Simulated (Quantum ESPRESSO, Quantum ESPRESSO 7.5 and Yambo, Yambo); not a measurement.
# ZnSe (Stilleite): Bethe-Salpeter spectra with Yambo

Wanted: excitons and ε₂ of ZnSe (Stilleite), with cost.

Method: PBE and many-body steps on it, plane waves, in Quantum ESPRESSO 7.5 and Yambo 5.3.0.

Report form: the programs' logs are mostly left out.

### Step 1. Set-up

Symmetry: F-43m, No. 216, cubic system. Conventional cell: a = 5.668 Å, b = 5.668 Å, c = 5.668 Å, α = 90.00°, β = 90.00°, γ = 90.00°. Nearest to Zn lie 4 Se at 2.45 Å. Se has 4 Zn at 2.45 Å nearest. Farther neighbours and most contacts between anions are not listed.

Structure file:

```cif
data_structure
_symmetry_space_group_name_H-M 'F-43m'
_symmetry_Int_Tables_number 216
_cell_length_a 5.6676
_cell_length_b 5.6676
_cell_length_c 5.6676
_cell_angle_alpha 90.000
_cell_angle_beta 90.000
_cell_angle_gamma 90.000
_cell_volume 182.05
loop_
_atom_site_label
_atom_site_type_symbol
_atom_site_symmetry_multiplicity
_atom_site_Wyckoff_symbol
_atom_site_fract_x
_atom_site_fract_y
_atom_site_fract_z
_atom_site_occupancy
Zn1 Zn 4 a 0.00000 0.00000 0.00000 1
Se1 Se 4 d 0.25000 0.25000 0.75000 1
```

The cell and positions come from the Crystallography Open Database and are kept as given unless a step says otherwise.

### Step 2. Empty states on the mesh, 4×4×4 mesh, 89 bands

This step: Quantum ESPRESSO 7.5; DFT, PBE, plane waves, norm-conserving pseudopotentials.

The sums over transitions need many empty states on a uniform mesh; this step solves for them.

pw.in reads:

```
&control
  calculation = 'nscf'
  prefix = 'x'
  outdir = 'o'
  pseudo_dir = 'pseudo'
/
&system
  ibrav = 0
  nat = 2
  ntyp = 2
  ecutwfc = 104.0
  nbnd = 89
  force_symmorphic = .true.
/
&electrons
  conv_thr = 1e-9
  electron_maxstep = 80
  diago_full_acc = .true.
  diago_thr_init = 5e-6
/
ATOMIC_SPECIES
  Zn 65.38 Zn.upf
  Se 78.971 Se.upf
CELL_PARAMETERS angstrom
  -0.0000000000 2.8338000000 2.8338000000
  2.8338000000 -0.0000000000 2.8338000000
  2.8338000000 2.8338000000 0.0000000000
ATOMIC_POSITIONS crystal
  Zn 0.0000000000 0.0000000000 0.0000000000
  Se 0.2500000000 0.2500000000 0.2500000000
K_POINTS automatic
  4 4 4 0 0 0
```

Started as:

```console
$ OMP_NUM_THREADS=1 mpirun -n 8 pw.x -nk 4 -in pw.in > pw.out
```

The job ended after 5.2 s (8 MPI ranks of Arm Neoverse V2, shared host; peak memory 0.55 GiB).

Numbers from this step:

- gap: 1.291 eV
- k of the valence top: 0, 0, 0
- k of the conduction bottom: 0, 0, 0
- least direct gap: 1.291 eV
- k points computed: 8
- lowest point of the top converged band, above the valence top: 67.8994 eV

On this mesh the gap is 1.291 eV.

The density comes from a self-consistent run that is not shown.

### Step 3. Conversion and set-up

This step: Yambo 5.3.0; conversion and set-up on PBE, plane waves, norm-conserving pseudopotentials.

The states are converted to the many-body program's format and the q mesh is built.

Started as:

```console
$ (cd o/x.save; p2y > p2y.log; mv SAVE ../..); yambo > setup.log
```

### Step 4. Screening and self-energy, 4×4×4 mesh, 89 bands, screening to 129.3 eV

G0W0 replaces the xc potential by the self-energy, built once from these orbitals. Only a window of levels is corrected, while the sums run over the empty bands that the input names.

This step: G0W0 on PBE, plane waves, norm-conserving pseudopotentials.

gw1.in reads:

```
HF_and_locXC
gw0
dyson
ppa
em1d
rim_cut
RandQpts= 1000000
RandGvec= 1 RL
EXXRLvcs= 104 Ry
VXCRLvcs= 416 Ry
Chimod= "HARTREE"
% BndsRnXp
 1 | 89 |
%
NGsBlkXp= 9.5 Ry
% LongDrXp
 1 | 1 | 1 |
%
% GbndRnge
 1 | 89 |
%
DysSolver= "n"
ExtendOut
PPAPntXp= 27.21138 eV
% QPkrange
 1 | 1 | 21 | 24 |
%
```

Started as:

```console
$ OMP_NUM_THREADS=1 mpirun -n 8 yambo -F gw1.in -J gw1 -C gw1 > gw1.log
```

This step gave:

- G0W0 gap on the points computed: 2.042 eV
- starting gap on the mesh: 1.291 eV
- k of the valence top: 0, 0, 0
- k of the conduction bottom: 0, 0, 0
- least direct G0W0 gap on the computed points: 2.042 eV

The gap on the mesh goes from 1.29 eV to 2.04 eV, a correction of +0.75 eV.

The gap opens by 0.751 eV; the next steps shift the empty bands rigidly by 0.751 eV. The exciton steps add spin-orbit coupling, which this shift does not hold.

### Step 5. Empty states on the mesh, 4×4×4 mesh, 64 bands

This step: Quantum ESPRESSO 7.5; DFT, PBE with spin-orbit coupling, plane waves, norm-conserving pseudopotentials.

Changes to pw.in since step 2:

```diff
@@ -11,4 +11,6 @@
   ecutwfc = 104.0
-  nbnd = 89
+  nbnd = 64
   force_symmorphic = .true.
+  noncolin = .true.
+  lspinorb = .true.
 /
```

Started as:

```console
$ OMP_NUM_THREADS=1 mpirun -n 8 pw.x -nk 4 -in pw.in > pw.out
```

Run time: 4.9 s. Hardware: 8 MPI ranks; peak memory 0.67 GiB.

Numbers from this step:

- gap: 1.167 eV
- k of the valence top: 0, 0, 0
- k of the conduction bottom: 0, 0, 0
- least direct gap: 1.167 eV
- k points computed: 8
- lowest point of the top converged band, above the valence top: 12.95 eV

On this mesh the gap is 1.167 eV.

The density comes from a self-consistent run that is not shown, made with spin-orbit coupling and fully relativistic files.

### Step 6. Conversion and set-up

This step: Yambo 5.3.0; conversion and set-up on PBE with spin-orbit coupling, plane waves, norm-conserving pseudopotentials.

Started as:

```console
$ (cd o/x.save; p2y > p2y.log; mv SAVE ../..); yambo > setup.log
```

### Step 7. Excitons

Light makes an electron and a hole together. The Bethe-Salpeter equation adds their screened attraction and their exchange, in a window of bands around the gap.

This step: Bethe-Salpeter equation on PBE with a scissors shift with spin-orbit coupling, plane waves, norm-conserving pseudopotentials.

bse3.in reads:

```
optics
bss
bse
em1s
dipoles
rim_cut
RandQpts= 1000000
RandGvec= 1 RL
Chimod= "HARTREE"
BSKmod= "SEX"
BSEmod= "resonant"
BSSmod= "d"
BSENGexx= 20 Ry
BSENGBlk= 4 Ry
% BSEQptR
 1 | 1 |
%
% BSEBands
 39 | 46 |
%
% BEnRange
 0 | 4 | eV
%
% BDmRange
 0.1 | 0.1 | eV
%
BEnSteps= 81
% BLongDir
 1 | 0 | 0 |
%
% BndsRnXs
 27 | 64 |
%
NGsBlkXs= 4 Ry
% LongDrXs
 1 | 1 | 1 |
%
% KfnQP_E
 0.751 | 1.0 | 1.0 |
%
WRbsWF
FFTGvecs= 47 Ry
```

Started as:

```console
$ OMP_NUM_THREADS=2 mpirun -n 4 yambo -F bse3.in -J bse3 -C bse3 > bse3.log
```

Numbers from this step:

| Item | Value |
| --- | --- |
| transitions in the window | 768 |
| direct gap of the transition levels | 1.918 eV |
| lowest state | 1.724 eV |
| first strong exciton (over a fiftieth of the strongest listed) | 1.736 eV |
| binding of the lowest state below the direct gap | 0.1944 eV |
| Coulomb term of one mesh cell | 0.2077 eV |

The binding is 0.94 times the screened Coulomb term of one mesh cell (0.21 eV), so it is not shown settled.

The lowest state lies at 1.724 eV, 0.194 eV under the direct gap.

Lines within 3 meV are set at the lowest of them, and the highest group, which the list may cut short, is left out. Exciton lines, with heights relative to the strongest:

```csv
position (eV),lines merged,"strength, relative"
1.724,5,0.0
1.736,3,100
2.104,1,0.0
2.110,3,32
3.521,5,0.0
3.553,3,79
3.650,3,0.3
```

Field along x; broadening 0.1 eV; transition window only. Limits: finite bands, cutoff and mesh; coarse k mesh; exciton not shown settled in the k mesh. The ε₂ by photon energy; read off at these points:

```csv
photon energy (eV),BSE,no electron-hole interaction
0.00,0.203,0.149
0.10,0.223,0.162
0.20,0.247,0.177
0.30,0.275,0.195
0.45,0.329,0.227
0.55,0.376,0.254
0.65,0.434,0.287
0.75,0.510,0.328
0.85,0.610,0.380
0.95,0.747,0.447
1.10,1.07,0.592
1.20,1.44,0.739
1.30,2.06,0.955
1.40,3.22,1.30
1.50,5.79,1.88
1.60,12.9,3.01
1.75,35.4,8.32
1.85,16.9,21.2
1.95,9.68,28.2
2.05,11.7,12.3
2.10,13.8,8.81
2.15,11.9,7.41
2.25,5.42,9.17
2.40,2.39,5.50
2.50,1.78,2.75
2.60,1.50,1.76
2.70,1.39,1.33
2.80,1.41,1.12
2.90,1.54,1.03
3.05,2.03,1.04
3.15,2.74,1.12
3.25,4.12,1.30
3.35,7.33,1.60
3.45,16.4,2.12
3.55,33.2,3.13
3.70,28.5,7.58
3.75,31.2,11.4
3.80,27.1,17.7
3.90,16.7,23.7
4.00,8.50,23.5
```

### Step 8. Empty states on the mesh, 6×6×6 mesh, 64 bands

This step: Quantum ESPRESSO 7.5; DFT, PBE with spin-orbit coupling, plane waves, norm-conserving pseudopotentials.

Changes to pw.in since step 5:

```diff
@@ -33,2 +33,2 @@
 K_POINTS automatic
-  4 4 4 0 0 0
+  6 6 6 0 0 0
```

Started as:

```console
$ OMP_NUM_THREADS=1 mpirun -n 8 pw.x -nk 4 -in pw.in > pw.out
```

Run time: 10 s. Hardware: 8 MPI ranks; peak memory 0.67 GiB; 75 s of CPU time.

Numbers from this step:

```yaml
gap: 1.167 eV
k_of_the_valence_top: 0, 0, 0
k_of_the_conduction_bottom: 0, 0, 0
least_direct_gap: 1.167 eV
k_points_computed: 16
lowest_point_of_the_top_converged_band_above_the_valence_top: 12.95 eV
```

On this mesh the gap is 1.167 eV.

### Step 9. Conversion and set-up

This step: Yambo 5.3.0; conversion and set-up on PBE with spin-orbit coupling, plane waves, norm-conserving pseudopotentials.

Started as:

```console
$ (cd o/x.save; p2y > p2y.log; mv SAVE ../..); yambo > setup.log
```

### Step 10. k mesh (6×6×6)

This step: Bethe-Salpeter equation on PBE with a scissors shift with spin-orbit coupling, plane waves, norm-conserving pseudopotentials.

bse5.in, as its differences from bse3.in of step 7:

```diff
@@ -18,3 +18,3 @@
 % BSEBands
- 39 | 46 |
+ 41 | 46 |
 %
```

Started as:

```console
$ OMP_NUM_THREADS=2 mpirun -n 4 yambo -F bse5.in -J bse5 -C bse5 > bse5.log
```

This step gave:

* transitions in the window: 1728
* direct gap of the transition levels: 1.918 eV
* lowest state: 1.720 eV
* first strong exciton (over a fiftieth of the strongest listed): 1.724 eV
* binding of the lowest state below the direct gap: 0.1977 eV
* Coulomb term of one mesh cell: 0.2225 eV

The binding is 0.89 times the screened Coulomb term of one mesh cell (0.22 eV), so it is not shown settled.

The lowest state lies at 1.720 eV, 0.198 eV under the direct gap.

Field along x; broadening 0.1 eV; transition window only. Limits: finite bands, cutoff and mesh; exciton not shown settled in the k mesh. The ε₂ by photon energy; read off at these points:

```csv
photon energy (eV),BSE,no electron-hole interaction
0.00,0.0877,0.0638
0.15,0.0991,0.0708
0.30,0.113,0.0794
0.40,0.125,0.0862
0.55,0.147,0.0988
0.70,0.178,0.115
0.85,0.224,0.138
0.95,0.268,0.158
1.10,0.371,0.201
1.25,0.574,0.273
1.40,1.07,0.406
1.50,1.94,0.576
1.65,7.15,1.20
1.70,10.4,1.66
1.80,7.08,3.87
1.95,2.00,8.26
2.05,1.18,3.41
2.20,0.765,1.17
2.35,0.660,0.654
2.50,0.697,0.499
2.60,0.793,0.469
2.75,1.11,0.493
2.90,1.92,0.600
3.05,4.92,0.860
3.15,11.4,1.25
3.20,13.3,1.59
3.30,9.82,3.07
3.40,11.8,6.92
3.45,11.0,7.95
3.60,7.02,6.05
3.70,10.9,7.18
3.75,12.8,5.70
3.85,9.76,4.71
3.95,11.8,7.80
4.00,11.1,9.83
```

The window of bands is narrower than in the first exciton run, so this row is not like for like with it.

### Step 11. Empty states on the mesh, 8×8×8 mesh, 64 bands

This step: Quantum ESPRESSO 7.5; DFT, PBE with spin-orbit coupling, plane waves, norm-conserving pseudopotentials.

Changes to pw.in since step 8:

```diff
@@ -33,2 +33,2 @@
 K_POINTS automatic
-  6 6 6 0 0 0
+  8 8 8 0 0 0
```

Started as:

```console
$ OMP_NUM_THREADS=1 mpirun -n 8 pw.x -nk 4 -in pw.in > pw.out
```

Wall time 18 s (8 MPI ranks); peak memory 0.67 GiB.

This step gave:

```
gap                                                           : 1.167 eV
k of the valence top                                          : 0, 0, 0
k of the conduction bottom                                    : 0, 0, 0
least direct gap                                              : 1.167 eV
k points computed                                             : 29
lowest point of the top converged band, above the valence top : 12.95 eV
```

On this mesh the gap is 1.167 eV.

### Step 12. Conversion and set-up

This step: Yambo 5.3.0; conversion and set-up on PBE with spin-orbit coupling, plane waves, norm-conserving pseudopotentials.

Started as:

```console
$ (cd o/x.save; p2y > p2y.log; mv SAVE ../..); yambo > setup.log
```

### Step 13. k mesh (8×8×8)

This step: Bethe-Salpeter equation on PBE with a scissors shift with spin-orbit coupling, plane waves, norm-conserving pseudopotentials.

bse7.in is the same as bse5.in of step 10.

Started as:

```console
$ OMP_NUM_THREADS=2 mpirun -n 4 yambo -F bse7.in -J bse7 -C bse7 > bse7.log
```

Numbers from this step:

- transitions in the window: 4096
- direct gap of the transition levels: 1.918 eV
- lowest state: 1.746 eV
- first strong exciton (over a fiftieth of the strongest listed): 1.748 eV
- binding of the lowest state below the direct gap: 0.1717 eV
- Coulomb term of one mesh cell: 0.1943 eV

The binding is 0.88 times the screened Coulomb term of one mesh cell (0.19 eV), so it is not shown settled.

The lowest state lies at 1.746 eV, 0.172 eV under the direct gap.

The window of bands is narrower than in the first exciton run, so this row is not like for like with it.

### Step 14. Spectrum in a wider window

bse8.in reads:

```
optics
bss
bse
em1s
dipoles
rim_cut
RandQpts= 1000000
RandGvec= 1 RL
Chimod= "HARTREE"
BSKmod= "SEX"
BSEmod= "resonant"
BSSmod= "h"
BSENGexx= 20 Ry
BSENGBlk= 4 Ry
% BSEQptR
 1 | 1 |
%
% BSEBands
 39 | 48 |
%
% BEnRange
 0 | 7 | eV
%
% BDmRange
 0.1 | 0.1 | eV
%
BEnSteps= 141
% BLongDir
 1 | 0 | 0 |
%
% BndsRnXs
 27 | 64 |
%
NGsBlkXs= 4 Ry
% LongDrXs
 1 | 1 | 1 |
%
% KfnQP_E
 0.751 | 1.0 | 1.0 |
%
BSHayTrs= -0.02
FFTGvecs= 47 Ry
```

Started as:

```console
$ OMP_NUM_THREADS=2 mpirun -n 4 yambo -F bse8.in -J bse8,bse7_W -C bse8 > bse8.log
```

This step gave:

```
transitions in the window           : 12288
direct gap of the transition levels : 1.918 eV
```

### Step 15. The runs together

```csv
run,mesh,transitions,broadening (eV),direct gap (eV),lowest state (eV),binding (eV),mesh cell's term (eV),tallest peak (eV),height
excitons,4×4×4,768,0.1,1.918,1.724,0.194,0.208,1.75,35.4
k mesh (6×6×6),6×6×6,1728,0.1,1.918,1.720,0.198,0.222,3.20,13.3
k mesh (8×8×8),8×8×8,4096,0.1,1.918,1.746,0.172,0.194,3.80,14.1
spectrum in a wider window,8×8×8,12288,0.1,1.918,-,-,-,5.60,17.0
```

### Step 16. Results

```yaml
excitons: lowest state 1.724 eV (not settled in the k mesh)
k_mesh_6x6x6: lowest state 1.720 eV (not settled in the k mesh)
k_mesh_8x8x8: lowest state 1.746 eV (not settled in the k mesh)
spectrum_in_a_wider_window: tallest peak 5.6 eV
```

**Reading.** On the 4×4×4 mesh the lowest exciton lies at 1.724 eV, 0.194 eV below the direct gap; one cell of the mesh carries a screened Coulomb term of 0.21 eV, so this binding is not shown settled. That state is dark or weak; the first strong one lies at 1.736 eV. Bindings below are those of the lowest state. Between the two densest meshes the binding falls by 0.93 of the fall in the mesh cell's term (the screened Coulomb energy of a charge repeated on the supercell that the mesh stands for). The binding is still 0.9 times that term, so the mesh does not resolve the exciton and no limit can be drawn. k mesh (6×6×6), against «excitons (4×4×4)»: the lowest state stays within 0.01 eV (keys changed: BSEBands, the mesh and the band window). k mesh (8×8×8), against «k mesh (6×6×6)»: the lowest state moves by +0.026 eV. Spectrum in a wider window, against «k mesh (8×8×8)»: the tallest peak goes from 3.80 eV to 5.60 eV (keys changed: BSEBands, BSSmod, BEnSteps, BEnRange, BSHayTrs and the band window). Lines within a few meV of each other can be one level split by numerical noise, or distinct levels. Screening is static and electronic alone, and only transitions inside the band window count. The 4×4×4 mesh is coarse for this cell, which bears on the long-range parts of exchange and screening.

[Paths, hosts, dates, memory and timing lines, banners, echoed tables and standing remarks are left out of the program output.]

[Logs are printed without paths, hosts, clocks, repeated set-up lines and the standing remarks that a program may print on its own settings, such as how far it seeks lower states.]

[Runs of the session that timed out or met a known fault of the program may be left out.]

[Hosts, paths, dates, database ids (printed as entryN), source tags and the programs' standing remarks are cut or masked in the printed files.]
